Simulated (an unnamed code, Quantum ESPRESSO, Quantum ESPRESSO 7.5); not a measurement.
## Cr(100), 5 layers against a metal electrode

Wanted: the capacitance of Cr(100), 5 layers by the effective screening medium.

Calculated with Quantum ESPRESSO 7.5; plane-wave DFT, PBE, GBRV ultrasoft pseudopotentials (geometry by the unnamed code with PAW datasets; geometry under PBE).

The experiments to compare with:

For Cr (polycrystalline sample, no single face), “Anisotropic work function of elemental crystals” (2019, arxiv:1902.07811) quotes earlier work: work function, loosely compared (polycrystalline sample, no single face) 4.5 eV.

## Step 1: The starting structure

The cell holds 5 atoms: 5 Cr. Its edges and angles: a = 2.880 Å, b = 2.880 Å, c = 20.760 Å, α = 90.0°, β = 90.0°, γ = 90.0°. It derives from Cr. Vacuum lies along c.

## Step 2: Relaxation with the unnamed code

The geometry comes first, from a plane-wave PAW code, so that the later runs on this slab share one structure.

The input, input.yaml:

```yaml
crystal:
  lattice:
    - [2.88, 0.0, 0.0]
    - [0.0, 2.88, 0.0]
    - [0.0, 0.0, 20.76]
  atoms:
    - { symbol: Cr, position: [0.0, 0.0, 0.3612716763], spin: 2.0 }
    - { symbol: Cr, position: [0.5, 0.5, 0.4306358382], spin: -2.0 }
    - { symbol: Cr, position: [0.0, 0.0, 0.5], spin: 2.0 }
    - { symbol: Cr, position: [0.5, 0.5, 0.5693641618], spin: -2.0 }
    - { symbol: Cr, position: [0.0, 0.0, 0.6387283237], spin: 2.0 }
magnetization:
  spin_polarized: true
kpoints:
  mp_grid: { grid: [8, 8, 1] }
hamiltonian:
  xc: pbe
scf:
  occupations: { method: fermi_dirac, width: 0.1 }
  convergence: { dr2_threshold: 1.0e-08 }
efield:
  axis: 3
  dipole_correction: true
  ramp_position: 0.97
  ramp_width: 0.04
relax:
  f_tol: 0.01
  constraints: [{ sites: [0, 1, 2] }]
output:
  write_potential: true
  write_density: true
  volumetric_format: npy
```

Run with:

```sh
$ dft run input.yaml --threads 4 --pin off --max-ram 8192MiB --backend cpu --events-out ev --progress --plain --runs-dir out
```

Numbers of over 12 decimals in the logs are rounded to 6 here.

What it wrote:

```text
Engine: dft, aarch64-unknown-linux-gnu
Pseudopotentials: kind: paw
Pseudopotential: Cr, paw, valence charge 14, recommended cutoff 420 eV (normal), Cr.paw
Functional definition: PBE
  parameter kappa = 0.804
  parameter beta = 0.066725
  exchange = pbe_x(kappa = kappa, mu = beta*pi^2/3)
  correlation = pbe_c(beta = beta)
Crystal: 5 atoms, lattice volume = 172.192 Å³
Basis set: ecut = 420 eV, 3345 PW (Γ), exchange–correlation on 40×40×288 points (8 copies of the dense FFT grid, shifted against one another)
Bands: 48, of which v1, the nominal top of the filled ones, is band 35 counted from 1 (34 counted from 0)
Symmetry: 8 space group operations
k-points: 15 of 64
Non-local potential: Cr, projectors of the file, l = 0: 3, l = 1: 2, l = 2: 3, l = 3: 1
PAW form: soft (Blöchl's): semilocal exchange-correlation on the pseudo side does not see the compensation charge
PAW one-centre angular grid: Cr, 590 points (default); XC on 64 Gauss nodes
Initial density: superposition of atomic densities (neutral atoms: chi_scale 0, normalization atom)
Starting moments: Σ|m| = 10 μB on 5 of 5 sites
Initial wavefunctions: pseudopotential atomic-orbital guess
Functional: x = pbe(κ = 0.804, μ = 0.219515), c = pbe(β = 0.066725)
SCF iter   1: F=—  HF=-16894.775745 eV  |F-HF|=—  |Δ(HF+E_count)|=         —  Δρ=6.56e-2 (↑5.88e-2 ↓6.56e-2)  dr2=3.31e1  dr2_m=4.82e-1  M=2.566 μB ∫|m|=7.899 μB  β_m=1.00  ethr=3.10e-3  p=0.000 e·Å  D=1.39e-6 V/Å  ΔV_dip=-0.00 eV  dr2_dipole=1.95e-7  V_vac-E_F(+/−)=6.15/6.15 eV  ⟨swp⟩=9.4  Hψ=6665  notcnv=0
Mixer restart at iter 1: flushing history
efield: sawtooth ramp at fractional position 0.9700 (set: `efield.ramp_position`, or a place that a band, a saddle search or an elastic batch's reference lends), width 0.0400; the density the first Hamiltonian is built on has a dipole p = 0.000 e·Å; the dipole correction subtracts the counter field D = 1.39e-6 V/Å, which shifts the + side's vacuum level by -0.00 eV against the − side's; the planar-averaged density in the ramp window peaks in size at 2.6e-6 e/Å³
preconditioner: auto → LDOS  [metal: Δε(μ)=0.014 eV  Ē_g=4.712 eV  σ=0.100 eV  W_gap=0.04  n_scr=34 (ndim 8)  ℏωp=15.5 eV  f_vac=0.552  D(μ)=4.27/eV (n_scr^D=12)]
spin=Collinear: LDOS preconditioning applied to the charge; magnetization (m = ρ↑ − ρ↓) channel mixes plain (no charge-response kernel on spin).
SCF iter   2: F=—  HF=-16885.985982 eV  |F-HF|=—  |Δ(HF+E_count)|=    8.79e0  Δρ=2.65e-2 (↑1.82e-2 ↓2.65e-2)  dr2=5.42e0  dr2_m=1.66e-1  M=2.828 μB ∫|m|=8.597 μB  β_m=0.35  ethr=3.10e-3  p=-0.000 e·Å  D=-7.98e-6 V/Å  ΔV_dip=0.00 eV  dr2_dipole=2.53e-6  V_vac-E_F(+/−)=5.21/5.21 eV  ⟨swp⟩=3.2  Hψ=3693  notcnv=0
density mixer auto → msr1: a metal under ldos (density of states about μ 2.51 of a free-electron gas's, 34 screened modes)
SCF iter   3: F=—  HF=-16885.123554 eV  |F-HF|=—  |Δ(HF+E_count)|=   8.62e-1  Δρ=1.69e-2 (↑1.35e-2 ↓1.69e-2)  dr2=5.10e-1  dr2_m=2.55e-1  M=3.045 μB ∫|m|=8.902 μB  β_m=0.60  ethr=3.10e-3  p=-0.000 e·Å  D=-5.56e-5 V/Å  ΔV_dip=0.00 eV  dr2_dipole=2.76e-8  V_vac-E_F(+/−)=4.51/4.51 eV  ⟨swp⟩=2.3  Hψ=2450  notcnv=0
SCF iter   4: F=—  HF=-16885.308007 eV  |F-HF|=—  |Δ(HF+E_count)|=   1.84e-1  Δρ=7.32e-3 (↑6.82e-3 ↓7.32e-3)  dr2=2.19e-2  dr2_m=7.42e-2  M=3.382 μB ∫|m|=9.204 μB  β_m=0.80  ethr=7.28e-4  p=-0.000 e·Å  D=-6.21e-5 V/Å  ΔV_dip=0.00 eV  dr2_dipole=6.11e-6  V_vac-E_F(+/−)=4.00/4.00 eV  ⟨swp⟩=3.1  Hψ=2487  notcnv=0
SCF iter   5: F=—  HF=-16885.627789 eV  |F-HF|=—  |Δ(HF+E_count)|=         —  Δρ=2.05e-2 (↑2.05e-2 ↓1.45e-2)  dr2=1.18e-1  dr2_m=4.66e-1  M=4.025 μB ∫|m|=10.617 μB  β_m=0.80  ethr=3.12e-5  p=0.000 e·Å  D=1.01e-5 V/Å  ΔV_dip=-0.00 eV  dr2_dipole=3.40e-6  V_vac-E_F(+/−)=3.83/3.83 eV  ⟨swp⟩=3.0  Hψ=3365  notcnv=0
SCF iter   6: F=—  HF=-16885.539646 eV  |F-HF|=—  |Δ(HF+E_count)|=   8.81e-2  Δρ=7.13e-3 (↑5.11e-3 ↓7.13e-3)  dr2=1.10e-1  dr2_m=3.72e-2  M=4.177 μB ∫|m|=11.144 μB  β_m=0.79  ethr=3.12e-5  p=0.000 e·Å  D=7.58e-5 V/Å  ΔV_dip=-0.00 eV  dr2_dipole=1.74e-5  V_vac-E_F(+/−)=3.55/3.55 eV  ⟨swp⟩=2.8  Hψ=3195  notcnv=0
SCF iter   7: F=—  HF=-16885.529676 eV  |F-HF|=—  |Δ(HF+E_count)|=   9.97e-3  Δρ=3.60e-3 (↑3.60e-3 ↓1.52e-3)  dr2=1.23e-2  dr2_m=8.61e-3  M=4.073 μB ∫|m|=10.841 μB  β_m=0.76  ethr=3.12e-5  p=0.000 e·Å  D=3.92e-5 V/Å  ΔV_dip=-0.00 eV  dr2_dipole=4.29e-8  V_vac-E_F(+/−)=3.69/3.69 eV  ⟨swp⟩=2.3  Hψ=3022  notcnv=0  defer=1
SCF iter   8: F=—  HF=-16885.527042 eV  |F-HF|=—  |Δ(HF+E_count)|=   2.63e-3  Δρ=1.17e-3 (↑1.17e-3 ↓8.50e-4)  dr2=1.12e-3  dr2_m=1.42e-3  M=4.071 μB ∫|m|=10.803 μB  β_m=0.75  ethr=1.76e-5  p=0.000 e·Å  D=1.67e-5 V/Å  ΔV_dip=-0.00 eV  dr2_dipole=2.46e-9  V_vac-E_F(+/−)=3.72/3.72 eV  ⟨swp⟩=3.0  Hψ=3207  notcnv=0  defer=1
SCF iter   9: F=—  HF=-16885.526840 eV  |F-HF|=—  |Δ(HF+E_count)|=   2.02e-4  Δρ=3.07e-4 (↑3.07e-4 ↓2.31e-4)  dr2=1.02e-4  dr2_m=8.99e-5  M=4.076 μB ∫|m|=10.825 μB  β_m=0.87  ethr=1.60e-6  p=0.000 e·Å  D=8.73e-6 V/Å  ΔV_dip=-0.00 eV  dr2_dipole=1.47e-8  V_vac-E_F(+/−)=3.70/3.70 eV  ⟨swp⟩=2.2  Hψ=1992  notcnv=0  defer=1
SCF iter  10: F=—  HF=-16885.526868 eV  |F-HF|=—  |Δ(HF+E_count)|=   2.85e-5  Δρ=1.54e-4 (↑1.54e-4 ↓5.62e-5)  dr2=4.82e-5  dr2_m=9.91e-6  M=4.081 μB ∫|m|=10.841 μB  β_m=0.69  ethr=1.46e-7  p=0.000 e·Å  D=5.01e-6 V/Å  ΔV_dip=-0.00 eV  dr2_dipole=1.49e-9  V_vac-E_F(+/−)=3.70/3.70 eV  ⟨swp⟩=2.6  Hψ=2600  notcnv=0  defer=1
SCF iter  11: F=—  HF=-16885.526861 eV  |F-HF|=—  |Δ(HF+E_count)|=   7.22e-6  Δρ=7.69e-5 (↑6.99e-5 ↓7.69e-5)  dr2=3.43e-6  dr2_m=7.49e-6  M=4.081 μB ∫|m|=10.843 μB  β_m=0.78  ethr=6.89e-8  p=0.000 e·Å  D=4.80e-6 V/Å  ΔV_dip=-0.00 eV  dr2_dipole=3.00e-10  V_vac-E_F(+/−)=3.70/3.70 eV  ⟨swp⟩=2.5  Hψ=2266  notcnv=0  defer=1
SCF iter  12: F=—  HF=-16885.526861 eV  |F-HF|=—  |Δ(HF+E_count)|=   9.86e-8  Δρ=1.86e-5 (↑1.86e-5 ↓1.71e-5)  dr2=3.88e-7  dr2_m=4.15e-7  M=4.081 μB ∫|m|=10.844 μB  β_m=0.89  ethr=4.90e-9  p=0.000 e·Å  D=4.07e-6 V/Å  ΔV_dip=-0.00 eV  dr2_dipole=1.76e-13  V_vac-E_F(+/−)=3.70/3.70 eV  ⟨swp⟩=3.9  Hψ=3065  notcnv=0  defer=1
SCF iter  13: F=—  HF=-16885.526861 eV  |F-HF|=—  |Δ(HF+E_count)|=   1.73e-7  Δρ=6.75e-6 (↑6.43e-6 ↓6.75e-6)  dr2=1.58e-7  dr2_m=4.08e-8  M=4.081 μB ∫|m|=10.845 μB  β_m=0.75  ethr=5.54e-10  p=0.000 e·Å  D=3.79e-6 V/Å  ΔV_dip=-0.00 eV  dr2_dipole=2.77e-13  V_vac-E_F(+/−)=3.70/3.70 eV  ⟨swp⟩=3.3  Hψ=3014  notcnv=0  defer=1
[...]
efield: sawtooth ramp at fractional position 0.9700 (set: `efield.ramp_position`, or a place that a band, a saddle search or an elastic batch's reference lends), width 0.0400; the density the first Hamiltonian is built on has a dipole p = -0.000 e·Å; the dipole correction subtracts the counter field D = -3.50e-4 V/Å, which shifts the + side's vacuum level by +0.01 eV against the − side's; the planar-averaged density in the ramp window peaks in size at 1.1e-5 e/Å³
preconditioner: auto → LDOS  [metal: Δε(μ)=0.079 eV  Ē_g=3.873 eV  σ=0.100 eV  W_gap=0.19  n_scr=10 (ndim 8)  ℏωp=15.5 eV  f_vac=0.564  D(μ)=3.34/eV (n_scr^D=12)]
spin=Collinear: LDOS preconditioning applied to the charge; magnetization (m = ρ↑ − ρ↓) channel mixes plain (no charge-response kernel on spin).
SCF iter   2: F=—  HF=-16885.549120 eV  |F-HF|=—  |Δ(HF+E_count)|=   1.53e-5  Δρ=1.92e-4 (↑1.92e-4 ↓1.87e-4)  dr2=1.85e-4  dr2_m=2.70e-5  M=3.998 μB ∫|m|=10.530 μB  β_m=0.41  ethr=5.85e-7  p=-0.000 e·Å  D=-3.66e-4 V/Å  ΔV_dip=0.01 eV  dr2_dipole=5.06e-5  V_vac-E_F(+/−)=3.70/3.69 eV  ⟨swp⟩=1.8  Hψ=1861  notcnv=0  defer=1
density mixer auto → msr1: a metal under ldos (density of states about μ 2.12 of a free-electron gas's, 34 screened modes)
SCF iter   3: F=—  HF=-16885.549066 eV  |F-HF|=—  |Δ(HF+E_count)|=   5.47e-5  Δρ=1.24e-4 (↑1.17e-4 ↓1.24e-4)  dr2=3.79e-5  dr2_m=1.90e-5  M=3.998 μB ∫|m|=10.534 μB  β_m=0.61  ethr=2.64e-7  p=-0.000 e·Å  D=-4.03e-4 V/Å  ΔV_dip=0.01 eV  dr2_dipole=1.34e-5  V_vac-E_F(+/−)=3.70/3.69 eV  ⟨swp⟩=2.0  Hψ=1866  notcnv=0  defer=1
SCF iter   4: F=—  HF=-16885.549097 eV  |F-HF|=—  |Δ(HF+E_count)|=   3.15e-5  Δρ=7.89e-5 (↑7.89e-5 ↓4.15e-5)  dr2=3.62e-6  dr2_m=5.02e-6  M=3.996 μB ∫|m|=10.526 μB  β_m=0.65  ethr=5.41e-8  p=-0.000 e·Å  D=-3.95e-4 V/Å  ΔV_dip=0.01 eV  dr2_dipole=8.24e-9  V_vac-E_F(+/−)=3.70/3.69 eV  ⟨swp⟩=2.0  Hψ=2457  notcnv=0  defer=1
SCF iter   5: F=—  HF=-16885.549098 eV  |F-HF|=—  |Δ(HF+E_count)|=   5.71e-7  Δρ=3.27e-5 (↑2.56e-5 ↓3.27e-5)  dr2=1.55e-6  dr2_m=1.06e-6  M=3.996 μB ∫|m|=10.523 μB  β_m=0.70  ethr=5.17e-9  p=-0.000 e·Å  D=-3.88e-4 V/Å  ΔV_dip=0.01 eV  dr2_dipole=2.71e-8  V_vac-E_F(+/−)=3.70/3.69 eV  ⟨swp⟩=3.0  Hψ=2809  notcnv=0  defer=1
SCF iter   6: F=—  HF=-16885.549099 eV  |F-HF|=—  |Δ(HF+E_count)|=   1.32e-6  Δρ=1.31e-5 (↑1.31e-5 ↓6.37e-6)  dr2=1.02e-6  dr2_m=4.73e-8  M=3.996 μB ∫|m|=10.523 μB  β_m=0.59  ethr=2.21e-9  p=-0.000 e·Å  D=-3.60e-4 V/Å  ΔV_dip=0.01 eV  dr2_dipole=1.47e-7  V_vac-E_F(+/−)=3.70/3.69 eV  ⟨swp⟩=2.7  Hψ=2600  notcnv=0  defer=1
SCF iter   7: F=—  HF=-16885.549099 eV  |F-HF|=—  |Δ(HF+E_count)|=   1.04e-7  Δρ=5.25e-6 (↑3.88e-6 ↓5.25e-6)  dr2=1.42e-7  dr2_m=2.04e-8  M=3.996 μB ∫|m|=10.522 μB  β_m=0.61  ethr=1.46e-9  p=-0.000 e·Å  D=-3.53e-4 V/Å  ΔV_dip=0.01 eV  dr2_dipole=2.55e-8  V_vac-E_F(+/−)=3.70/3.69 eV  ⟨swp⟩=2.0  Hψ=1926  notcnv=0  defer=1
SCF iter   8: F=—  HF=-16885.549099 eV  |F-HF|=—  |Δ(HF+E_count)|=   4.56e-8  Δρ=1.89e-6 (↑1.89e-6 ↓1.16e-6)  dr2=6.00e-9  dr2_m=2.63e-9  M=3.996 μB ∫|m|=10.522 μB  β_m=0.71  ethr=2.03e-10  p=-0.000 e·Å  D=-3.45e-4 V/Å  ΔV_dip=0.01 eV  dr2_dipole=4.26e-10  V_vac-E_F(+/−)=3.70/3.69 eV  ⟨swp⟩=2.7  Hψ=2360  notcnv=0  defer=1
SCF iter   9: F=—  HF=-16885.549099 eV  |F-HF|=—  |Δ(HF+E_count)|=   4.34e-9  Δρ=1.16e-6 (↑9.09e-7 ↓1.16e-6)  dr2=1.14e-8  dr2_m=6.26e-10  M=3.996 μB ∫|m|=10.522 μB  β_m=0.77  ethr=8.57e-12  p=-0.000 e·Å  D=-3.41e-4 V/Å  ΔV_dip=0.01 eV  dr2_dipole=1.47e-9  V_vac-E_F(+/−)=3.70/3.69 eV  ⟨swp⟩=3.1  Hψ=3062  notcnv=0  defer=1
SCF iter  10: F=-16885.549099 eV  HF=-16885.549099 eV  |F-HF|=2.60e-9  |Δ(HF+E_count)|=  4.87e-10  Δρ=6.84e-7 (↑6.84e-7 ↓4.79e-7)  dr2=2.33e-9  dr2_m=7.81e-11  M=3.996 μB ∫|m|=10.522 μB  ethr=8.57e-12  p=-0.000 e·Å  D=-3.38e-4 V/Å  ΔV_dip=0.01 eV  dr2_dipole=9.68e-11  V_vac-E_F(+/−)=3.70/3.69 eV  ⟨swp⟩=5.7  Hψ=7803  notcnv=0
SCF 5 converged in 10 iterations: F = -16885.549099 eV  dr2 = 2.33e-9
relax step   5: F+E_penalty+E_count = -16885.54909893 eV  Δ(F+E_penalty+E_count) = -1.078e-4 eV  max|allowed force component| = 5.398e-4 eV/Å  Δτ_max = 0.0062 Å  (10 SCF iters, accepted)
NSCF: frozen V_eff on 15 k-points
the band table was solved once a step of the walk had ended and its energy, with any forces and stress, was formed, with the checks that follow a solve (6046 applications of the Hamiltonian). They found nothing against the state; the energy, forces and stress were not computed again (output.eigenvalues in the input reference)
WARN: The output density's exchange-correlation potential varies sharply where the density is thin. Do not read a vacuum level from v_tot or v_xc, or from such a field of the output density. On a cell that repeats whose density bears no net charge and no dipole along the vacuum's axis use v_es (v_loc + v_h of the components); under efield.dipole_correction with no amplitude use v_es + v_field, which holds any externa [...]
SCF converged after 10 iterations
Magnetization: 3.9960 μB (36.9980 up, 33.0020 down)
Absolute magnetization: 10.5218 μB (∫|ρ↑−ρ↓|, with the PAW one-centre terms)
Spin contamination: 1.7832 ħ² per cell (⟨S²⟩ above its minimum at these occupations)
Per-site moments (μB) at R_I (Å): [(2.606789, 1.028838), (-1.543349, 1.028838), (1.292661, 1.028838), (-1.439576, 1.007117), (2.394890, 1.007117)]
Free energy (F): -16885.549099 eV
Harris-Foulkes:  -16885.549099 eV  (|F-HF|=2.60e-9)
Internal energy: -16885.434107 eV  (E = F + TS)
E sigma→0 (E₀):  -16885.491603 eV
Entropy (-TS):   -0.114992 eV (-22.998 meV/atom)
Fermi energy:    4.234977 eV
Dipole field:    D = -0.000352 V/Å  (p = -0.000335 e·Å, saw-weighted, corrected)
Work function:   Φ+ = 3.6989 eV   Φ− = 3.6916 eV
Levels:          The Fermi level and band energies are counted from a zero that moves with the ramp; work functions are not
--- Per-component energies (eV) ---
  E_band       = -1763.547768
  E_kinetic    = 1711.559571
  E_local      = -86265.515727  (includes V_loc(G=0)·N_el)
  E_nonlocal   = 404.639228
  E_hartree    = 42240.676554
  E_xc         = -694.865461
  E_vxc        = -885.938624  (∫ρ·V_xc dr)
  E_paw        = -5983.267425  (= ΣΔE_a)
  E_vpaw       = -1209.649409  (= ΣTr[D̂ρ^β])
  E_aug_tail   = 0.001875  (compensation charges beyond the density's cutoff)
  E_efield     = 0.000000  (sawtooth field / dipole correction)
  E_vefield    = 0.005004  (∫n·V_field dr)
  E_ewald      = 31701.337278
  E_smearing   = -0.114992  (= −TS)
  E_closure    = 0.000000  (closes the sum)
  Σ components = -16885.549099   (vs F -16885.549099, Δ=0.00e0)
--- Forces (eV/Å), atoms counted from 1 ---
  atom   1  Cr     0.00000000    -0.00000000     0.43808560
  atom   2  Cr    -0.00000000     0.00000000    -0.38119573
  atom   3  Cr    -0.00000000    -0.00000000    -0.05782625
  atom   4  Cr     0.00000000     0.00000000     0.00041722
  atom   5  Cr     0.00000000     0.00000000     0.00053980
  max |Σ_I F_I| component: 2.06e-5 eV/Å
--- Band table (eV; the first three rows and the last of 30) ---
  k-point 0 ↑: bands = [... 31 lower, 3.3154, 3.3436, 3.3436, 3.3630, 3.3630, 3.5359, 3.8824, 4.2058, ... 9 higher]
  k-point 1 ↑: bands = [... 31 lower, 3.1041, 3.2872, 3.3671, 3.6051, 3.6846, 3.8540, 3.9259, 3.9714, ... 9 higher]
  k-point 2 ↑: bands = [... 31 lower, 2.7674, 3.2015, 3.2416, 3.2879, 3.7383, 3.9675, 4.1883, 4.5271, ... 9 higher]
  k-point 14 ↓: bands = [... 31 lower, 4.1224, 4.1224, 5.2020, 5.2288, 5.4437, 5.4908, 5.7872, 6.3222, ... 9 higher]
--- Relaxed structure (5 steps of the walk, 5 accepted, 0 SCFs on fresh bases) ---
  F+E_penalty+E_count = -16885.54909893 eV   max|allowed force component| = 5.398e-4 eV/Å
  atoms:
    - { symbol: Cr, position: [0.0, 0.0, 0.3612716763] }
    - { symbol: Cr, position: [0.500000, 0.500000, 0.430636] }
    - { symbol: Cr, position: [0.0, 0.0, 0.5] }
    - { symbol: Cr, position: [0.500000, 0.500000, 0.571080] }
    - { symbol: Cr, position: [-3.8879896789692874e-18, 0.0, 0.635952] }
```

It took 34 s on 4 threads of Arm Neoverse V2, shared host; peak memory 0.58 GiB; 2.2 min of CPU time.

The steps of the relaxation:

| step | energy less that of the first step (eV) | largest force component (eV/Å) |
| --- | --- | --- |
| 1 | 0.0000 | 0.5111 |
| 2 | -0.0149 | 0.3254 |
| 3 | -0.0219 | 0.0662 |
| 4 | -0.0221 | 0.0256 |
| 5 | -0.0222 | 0.0005 |

Forces are held to the 8 operations that the run works with; a distortion that breaks them can't arise in this run.

The atoms that moved most (Å):

```csv
atom,dx,dy,dz,length
Cr5,0.000,0.000,-0.058,0.058
Cr4,0.000,0.000,0.036,0.036
```

The relaxed structure:

```xyz
5
Lattice="2.8800 0.0000 0.0000 0.0000 2.8800 0.0000 0.0000 0.0000 20.7600" Properties=species:S:1:pos:R:3
Cr    0.0000    0.0000    7.5000
Cr    1.4400    1.4400    8.9400
Cr    0.0000    0.0000   10.3800
Cr    1.4400    1.4400   11.8556
Cr    0.0000    0.0000   13.2024
```

The relaxation lowers the energy by 4 meV an atom. Held were the atoms numbered 1, 2 and 3; the forces quoted are those on the free ones.

Numbers from this step:

- free energy: -16885.5491 eV
- energy at zero smearing: -16885.4916 eV
- smearing term TS: 0.1150 eV
- Fermi energy: 4.235 eV
- magnetization: 3.996 μB
- absolute magnetization: 10.52 μB
- site moments: 2.607, -1.543, 1.293, -1.440, 2.395 μB
- symmetry operations: 8
- work function of the upper face: 3.699 eV
- work function of the lower face: 3.692 eV
- dipole along the normal: -3.35e-4 e·Å

(Continued in part 2 of 8.)

[Logs are printed without paths, hosts, clocks, repeated set-up lines and the standing remarks that a program may print on its own settings, such as how far it seeks lower states.]

[Hosts, paths, dates, database ids (printed as entryN), source tags and the programs' standing remarks are cut or masked in the printed files.]

[Maps of the electrostatic potential energy from the unnamed code leave out the sawtooth potential of an applied field or a dipole correction, so their vacuum need not be flat; planar profiles and work functions include it.]
